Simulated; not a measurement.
**What other settings do to the phonons of CaC2 (I4/mmm)**

Which inputs matter for the phonons of CaC2 (I4/mmm), and which break the run?

Calculated with an electronic-structure code; DFT PBEsol, scalar-relativistic, plane waves, PseudoDojo norm-conserving pseudopotentials.

## 1. Starting point

Symmetry: I4/mmm, No. 139, tetragonal system. Conventional cell: a = 3.821 Å, b = 3.821 Å, c = 6.338 Å, α = 90.00°, β = 90.00°, γ = 90.00°. Ca has 10 C at 2.54 to 2.77 Å nearest. Nearest to C lie 1 C at 1.26 Å and 5 Ca at 2.54 to 2.77 Å. Farther neighbours are not listed.

## 2. Zone-centre response

The cell comes from relaxations at this level that are not shown. The zone centre is the only wavevector solved here; it holds the modes that light can see, as far as symmetry allows. The response to a homogeneous field gives the Born charges and the dielectric tensor, and its change with displacement the Raman tensors.

The input, input.yaml:

```yaml
crystal:
  lattice:
    - [-1.9103668985, 1.9103668985, 3.1690677994]
    - [1.9103668985, -1.9103668985, 3.1690677994]
    - [1.9103668985, 1.9103668985, -3.1690677994]
  atoms:
    - { symbol: Ca, position: [0.0, 0.0, 0.0] }
    - { symbol: C, position: [0.5995371893, 0.5995371893, 0.0] }
    - { symbol: C, position: [0.4004628107, 0.4004628107, 0.0] }
kpoints:
  mp_grid: { grid: [12, 12, 12] }
hamiltonian:
  xc: pbesol
  pseudopotentials: { kind: nc, accuracy: standard }
scf:
  occupations: { method: fixed }
output:
  eigenvalues: true
phonons:
  method: dfpt
  dielectric: true
  rigid_motions: translations
  raman: true
```

Run with:

```console
$ dft run input.yaml --threads 4 --pin off --max-ram 7168MiB --backend cpu --events-out ev --progress --plain --runs-dir out
```

Numbers of over 12 decimals in the logs are rounded to 6 here.

Log:

```text
Engine: dft, aarch64-unknown-linux-gnu
Pseudopotentials: kind: nc
Pseudopotential: Ca, nc, valence charge 10, recommended cutoff 925.187132 eV (normal), Ca.nc.paw (PseudoDojo's, or run here from an input of PseudoDojo's; its table is named by hamiltonian.pseudopotentials.accuracy)
Pseudopotential: C, nc, valence charge 4, recommended cutoff 1115.666836 eV (normal), C.nc.paw (PseudoDojo's, or run here from an input of PseudoDojo's; its table is named by hamiltonian.pseudopotentials.accuracy)
Functional definition: PBEsol
  exchange = pbesol_x
  correlation = pbesol_c
Crystal: 3 atoms, lattice volume = 46.262 Å³
Basis set: ecut = 1115.666836 eV, 3921 PW (Γ), exchange–correlation on 96×96×96 points (8 copies of the dense FFT grid, shifted against one another)
Bands: 13, of which v1, the nominal top of the filled ones, is band 9 counted from 1 (8 counted from 0)
Symmetry: 16 space group operations
k-points: 476 of 1728 (irreducible under 2 space group operations, time reversal used)
Non-local potential: Ca, projectors of the file, l = 0: 2, l = 1: 2, l = 2: 2
Non-local potential: C, projectors of the file, l = 0: 2, l = 1: 2
Initial density: superposition of atomic densities (chi_scale 0.1, normalization cell, long waves kept (reshape's long-wave potential 0.00 eV rms))
Initial wavefunctions: pseudopotential atomic-orbital guess
Functional: x = pbesol(κ = 0.804, μ = 0.123457), c = pbesol(β = 0.046)
SCF iter   1: F=—  HF=-1379.232784 eV  |F-HF|=—  |Δ(HF+E_count)|=         —  Δρ=8.68e-2  dr2=2.87e0  ethr=3.10e-3  ⟨swp⟩=5.8  Hψ=39677  notcnv=0  defer=876
preconditioner: auto → none  [insulator: Δε(μ)=2.010 eV  Ē_g=15.938 eV  n_scr=14 (ndim 8)  ℏωp=21.8 eV  f_vac=0.000  ε∞_Penn≈2.9]
SCF iter   2: F=—  HF=-1378.198771 eV  |F-HF|=—  |Δ(HF+E_count)|=    1.03e0  Δρ=3.11e-2  dr2=2.63e-1  ethr=3.10e-3  ⟨swp⟩=4.0  Hψ=18356  notcnv=0  defer=732
SCF iter   3: F=—  HF=-1378.120029 eV  |F-HF|=—  |Δ(HF+E_count)|=   7.87e-2  Δρ=1.23e-2  dr2=3.93e-2  ethr=1.46e-3  ⟨swp⟩=4.9  Hψ=14806  notcnv=0  defer=895
SCF iter   4: F=—  HF=-1378.111548 eV  |F-HF|=—  |Δ(HF+E_count)|=   8.48e-3  Δρ=2.48e-3  dr2=1.00e-3  ethr=2.18e-4  ⟨swp⟩=3.0  Hψ=10970  notcnv=0  defer=949
SCF iter   5: F=—  HF=-1378.111842 eV  |F-HF|=—  |Δ(HF+E_count)|=   2.94e-4  Δρ=3.47e-4  dr2=2.60e-5  ethr=5.57e-6  ⟨swp⟩=2.9  Hψ=10942  notcnv=0  defer=950
SCF iter   6: F=—  HF=-1378.111868 eV  |F-HF|=—  |Δ(HF+E_count)|=   2.56e-5  Δρ=4.49e-5  dr2=8.76e-7  ethr=1.44e-7  ⟨swp⟩=2.5  Hψ=10287  notcnv=0  defer=940
SCF iter   7: F=—  HF=-1378.111916 eV  |F-HF|=—  |Δ(HF+E_count)|=   4.85e-5  Δρ=5.44e-6  dr2=1.19e-8  ethr=4.87e-9  ⟨swp⟩=2.8  Hψ=10896  notcnv=0  defer=745
SCF iter   8: F=-1378.111916 eV  HF=-1378.111916 eV  |F-HF|=9.09e-13  |Δ(HF+E_count)|=  5.50e-11  Δρ=4.73e-7  dr2=5.02e-11  ethr=1.00e-12  ⟨swp⟩=13.5  Hψ=66977  notcnv=0
SCF 1 converged in 8 iterations: F = -1378.111916 eV  dr2 = 5.02e-11
NSCF: frozen V_eff on 2 k-points
DFPT response loops at Γ: preconditioner auto → none (the input reference at scf.mixing.eps_inf says where Resta's filter doesn't serve); β = 0.50; Broyden in place of MSR1
── the response to a field inside a basis, on 12×12×12 k-points: an SCF that follows is theirs, and a resumed run solves both again ──
Bands: 10, of which v1, the nominal top of the filled ones, is band 9 counted from 1 (8 counted from 0)
k-points: 159 of 1728
Initial density: handed on by an earlier stage of this run
Initial wavefunctions: pseudopotential atomic-orbital guess (no wavefunctions were taken with the density)
Eigensolver: Dense (159 Hₖ)
SCF iter   1: F=—  HF=-1378.109431 eV  |F-HF|=—  |Δ(HF+E_count)|=         —  Δρ=7.76e-5  dr2=2.67e-7  ethr=1.00e-1
preconditioner: auto → none  [insulator: Δε(μ)=1.124 eV  Ē_g=13.506 eV  n_scr=14 (ndim 8)  ℏωp=21.8 eV  f_vac=0.000  ε∞_Penn≈3.6]
SCF iter   2: F=—  HF=-1378.109432 eV  |F-HF|=—  |Δ(HF+E_count)|=   1.05e-6  Δρ=3.90e-5  dr2=6.61e-8  ethr=1.48e-9
SCF iter   3: F=—  HF=-1378.109433 eV  |F-HF|=—  |Δ(HF+E_count)|=   3.69e-7  Δρ=2.83e-6  dr2=4.58e-9  ethr=3.67e-10
SCF iter   4: F=-1378.109433 eV  HF=-1378.109433 eV  |F-HF|=3.64e-11  |Δ(HF+E_count)|=   1.25e-9  Δρ=3.72e-7  dr2=2.49e-11  ethr=2.55e-11
SCF 1 converged in 4 iterations: F = -1378.109433 eV  dr2 = 2.49e-11
DFPT response loops at Γ: mixed as the last ones told, above
DFPT response loops at Γ: mixed as the last ones told, above
SCF converged after 8 iterations
Free energy (F): -1378.111916 eV
Harris-Foulkes:  -1378.111916 eV  (|F-HF|=9.09e-13)
Internal energy: -1378.111916 eV  (E = F + TS)
E sigma→0 (E₀):  -1378.111916 eV
Fermi energy:    5.276233 eV
--- Per-component energies (eV) ---
  E_band       = -144.014366
  E_kinetic    = 576.610558
  E_local      = -1042.764270  (includes V_loc(G=0)·N_el)
  E_nonlocal   = 77.016801
  E_hartree    = 278.807657
  E_xc         = -311.001225
  E_vxc        = -312.492708  (∫ρ·V_xc dr)
  E_ewald      = -956.781437
  E_smearing   = -0.000000  (= −TS)
  E_closure    = -0.000000  (closes the sum)
  Σ components = -1378.111916   (vs F -1378.111916, Δ=0.00e0)
--- Band table (eV; the first three rows and the last of 476) ---
  k-point 0: bands = [... 5 lower, 2.4640, 3.0384, 4.3055, 4.3055, 8.3383, 8.3383, 9.6023, 10.5532]
  k-point 1: bands = [... 5 lower, 2.4301, 2.9419, 4.1513, 4.2328, 8.1428, 8.6377, 9.8461, 10.7751]
  k-point 2: bands = [... 5 lower, 2.3062, 2.7208, 3.9460, 4.0657, 7.6762, 9.4468, 10.4885, 11.0811]
  k-point 475: bands = [... 5 lower, 0.6264, 3.6367, 3.6367, 5.2657, 8.4148, 11.3382, 11.6952, 12.0313]
--- Phonons (Γ-DFPT): 4 representative perturbations + reference, on 476 of 1728 k-points (Σ response iterations 12) ---
  k mesh reduced under 2 symmetry operations, with k and −k counted as one. Each operation leaves every solved perturbation unchanged. A smaller set is not considered because the run solves the response to a homogeneous field
  ASR residual: 9.075e-4 → 0.000e0 eV/Å²; symmetrization residual: 1.376e-6 eV/Å²
  ASR residual per site (eV/Å²): 9.07e-4 4.79e-4 4.79e-4
  Γ frequencies (cm⁻¹): 0.00 0.00 0.00 233.05 233.05 304.10 304.10 316.50 1859.97
  ε∞ (high-frequency dielectric tensor):
        3.800435    -0.000000     0.000000
       -0.000000     3.800435    -0.000000
        0.000000    -0.000000     4.971928
  ε⁰ (static dielectric tensor: ions relaxed, cell fixed):
       11.120548    -0.000000    -0.000000
       -0.000000    11.120548     0.000000
       -0.000000     0.000000     7.884556
  ε⁰ − ε∞ (ionic part):
        7.320113    -0.000000    -0.000000
       -0.000000     7.320113     0.000000
       -0.000000     0.000000     2.912628
  softest optical mode at Γ: 233.05 cm⁻¹; the repairs (sum rule, projections) moved no ω² at Γ by more than (3.34 cm⁻¹)²
  Born effective charges Z* (e; rows j = field, columns β = displacement):
    site 0:
         2.36939   -0.00000   -0.00000
        -0.00000    2.36939    0.00000
        -0.00000    0.00000    2.02978
    site 1:
        -1.18470   -0.00000    0.00000
        -0.00000   -1.18470    0.00000
         0.00000   -0.00000   -1.01489
    site 2:
        -1.18470    0.00000   -0.00000
         0.00000   -1.18470   -0.00000
        -0.00000   -0.00000   -1.01489
  Z* charge neutrality: 1.062e-3 e pre-enforcement
  solved inside a basis spanned on kpoints, on 12×12×12 k-points: ε∞ is read to err by 1.3e-2, Z* by 1.1e-2 e (field_mesh: kpoints solves on kpoints); Z* is corrected for what the basis lacks
  Raman tensors (in the event stream and the table raman_tensors.tsv): an entry may err by 6.0e-3 Å², one of the second-order susceptibility by 2.7e-19 pm/V (basis, points and sum rule); their sum over the sites missed zero by 2.132e-14 Å² ahead of its enforcement
  optical modes at Γ without the LO–TO term, one row a degenerate level:
      ω (cm⁻¹)  modes    IR ((D/Å)²/amu)  static Raman (Å⁴/amu)  depolarisation
        233.05      2            17.2468                 0.0000               —
        304.10      2             0.0000                91.5758           0.750
        316.50      1             6.3286                 0.0000               —
       1859.97      1             0.0000              3602.2786           0.138
  optical modes at Γ + LO–TO along q̂ = [1.0000, 0.0000, 0.0000]:
      ω (cm⁻¹)  modes    IR ((D/Å)²/amu)  static Raman (Å⁴/amu)  depolarisation
        233.05      1             8.6234                 0.0000               —
        304.10      2             0.0000                91.5758           0.750
        316.50      1             6.3286                 0.0000               —
        398.65      1             8.6234                 0.0000               —
       1859.97      1             0.0000              3602.2786           0.138
  optical modes at Γ + LO–TO along q̂ = [0.0000, 1.0000, 0.0000]:
      ω (cm⁻¹)  modes    IR ((D/Å)²/amu)  static Raman (Å⁴/amu)  depolarisation
        233.05      1             8.6234                 0.0000               —
        304.10      2             0.0000                91.5758           0.750
        316.50      1             6.3286                 0.0000               —
        398.65      1             8.6234                 0.0000               —
       1859.97      1             0.0000              3602.2786           0.138
  optical modes at Γ + LO–TO along q̂ = [0.0000, 0.0000, 1.0000]:
      ω (cm⁻¹)  modes    IR ((D/Å)²/amu)  static Raman (Å⁴/amu)  depolarisation
        233.05      2            17.2468                 0.0000               —
        304.10      2             0.0000                91.5758           0.750
        398.57      1             6.3286                 0.0000               —
       1859.97      1             0.0000              3602.2786           0.138
```

Run time: 5.9 min. Hardware: 4 threads of Arm Neoverse V2, shared host; peak memory 4.2 GiB.

Numbers from this step:

| Property | Result |
| --- | --- |
| gap on the k-mesh | 1.034 eV |
| volume per atom | 15.42 Å³ |
| sum-rule residual before enforcement | 9.07e-4 eV/Å² |
| miss of the charge sum rule | 0.001062 e |
| estimated error of the dielectric tensor | 0.01325 |
| estimated error of the Born charges | 0.01123 e |
| point group | 4/mmm |
| highest optical mode at the zone centre (no LO-TO term) | 1860 cm⁻¹ |
| lowest optical zone-centre mode | 233.1 cm⁻¹ |
| mean high-frequency dielectric constant | 4.191 |
| largest Born charge (third of the trace) | 2.256 e |
| mean static dielectric constant | 10.04 |
| top of the zone-centre spectrum with the field | 1860 cm⁻¹ |

Without the LO-TO term. Patterns of degenerate modes are one choice out of their space. Modes at Γ, with each element's share of the kinetic energy:

```tsv
mode	frequency (cm⁻¹)	symmetry	Ca %	C %
1	0.0	acoustic	63	37
2	0.0	acoustic	63	37
3	0.0	acoustic	63	37
4	233.1	Eu	37	63
5	233.1	Eu	37	63
6	304.1	Eg	0	100
7	304.1	Eg	0	100
8	316.5	A2u	37	63
9	1860.0	A1g	0	100
```

Displacements in mode 5 (233.1 cm⁻¹), the largest set to 1:
```
Ca1  0.00  0.60  0.00
C2   0.00 -1.00  0.00
C3   0.00 -1.00  0.00
```

Displacements in mode 9 (1860.0 cm⁻¹), the largest set to 1:
```
Ca1  0.00  0.00  0.00
C2   0.00  0.00  1.00
C3   0.00  0.00 -1.00
```

Before it was imposed, the acoustic sum rule was missed by 9.1e-4 eV/Å² and the charge sum rule by 0.0011 e. Small misses are needed for a sound result but don't prove that mesh and cutoff are converged. The lowest optical mode is real, 233 cm⁻¹.

## 3. Test: finite displacements in a 5×5×5 supercell

The change under test: finite displacements in a 5×5×5 supercell. Against the base run the input also has no field response, no Raman tensors and a cap on SCF iterations.

input.yaml, the sections that differ from step 2:

```yaml
scf:
  occupations: { method: fixed }
  max_iter: 100
phonons:
  method: fd
  supercell: [5, 5, 5]
  temperatures: { t_max: 1000, t_step: 50 }
  qpath:
    path:
      - [[0.0, 0.0, 0.0], [0.0, 0.0, 0.5], [0.25, 0.25, 0.25], [0.0, 0.5, 0.0], [0.0, 0.0, 0.0], [0.5, 0.5, -0.5], [0.34084698, 0.65915302, -0.34084698]]
      - [[-0.34084698, 0.34084698, 0.34084698], [0.0, 0.0, 0.0]]
      - [[0.0, 0.0, 0.5], [-0.18169397, 0.18169397, 0.5]]
      - [[0.5, 0.5, -0.18169397], [0.5, 0.5, -0.5]]
    npoints: 10
# crystal, kpoints, hamiltonian, output: as in step 2
```

Log:

```text
Error: 3 input errors — fix all and re-run
  1. invalid value for `phonons.supercell`: axis 0: the count 5 must divide kpoints.mp_grid.grid dimension 12 — the displaced supercells solve the k-mesh folded onto them, whose points must be the deck's own; the next dimension that the batch's repeats divide is 15
  2. invalid value for `phonons.supercell`: axis 1: the count 5 must divide kpoints.mp_grid.grid dimension 12 — the displaced supercells solve the k-mesh folded onto them, whose points must be the deck's own; the next dimension that the batch's repeats divide is 15
  3. invalid value for `phonons.supercell`: axis 2: the count 5 must divide kpoints.mp_grid.grid dimension 12 — the displaced supercells solve the k-mesh folded onto them, whose points must be the deck's own; the next dimension that the batch's repeats divide is 15
```

Elapsed: 0.01 s, on 4 threads; peak memory 0.07 GiB.

The input was rejected at the start.

The program's message: “Error: 3 input errors — fix all and re-run
  1. invalid value for `phonons.supercell`: axis 0: the count 5 must divide kpoints.mp_grid.grid dimension 12 — the displaced supercells solve the k-mesh fol …”

The fault put into the input: a supercell that doesn't divide the k mesh.

## 4. Results

```
highest optical mode at the zone centre (no LO-TO term), base : 1860 cm⁻¹
lowest optical zone-centre mode, base                         : 233 cm⁻¹
```

What this shows: With finite displacements in a 5×5×5 supercell the run was refused at the start: a supercell that doesn't divide the k mesh. These are harmonic frequencies at zero temperature: anharmonic shifts, linewidths and thermal expansion are left out.

[Logs are printed without paths, hosts, clocks, repeated set-up lines and the standing remarks that a program may print on its own settings, such as how far it seeks lower states.]

[Hosts, paths, dates, database ids (printed as entryN), source tags and the programs' standing remarks are cut or masked in the printed files.]
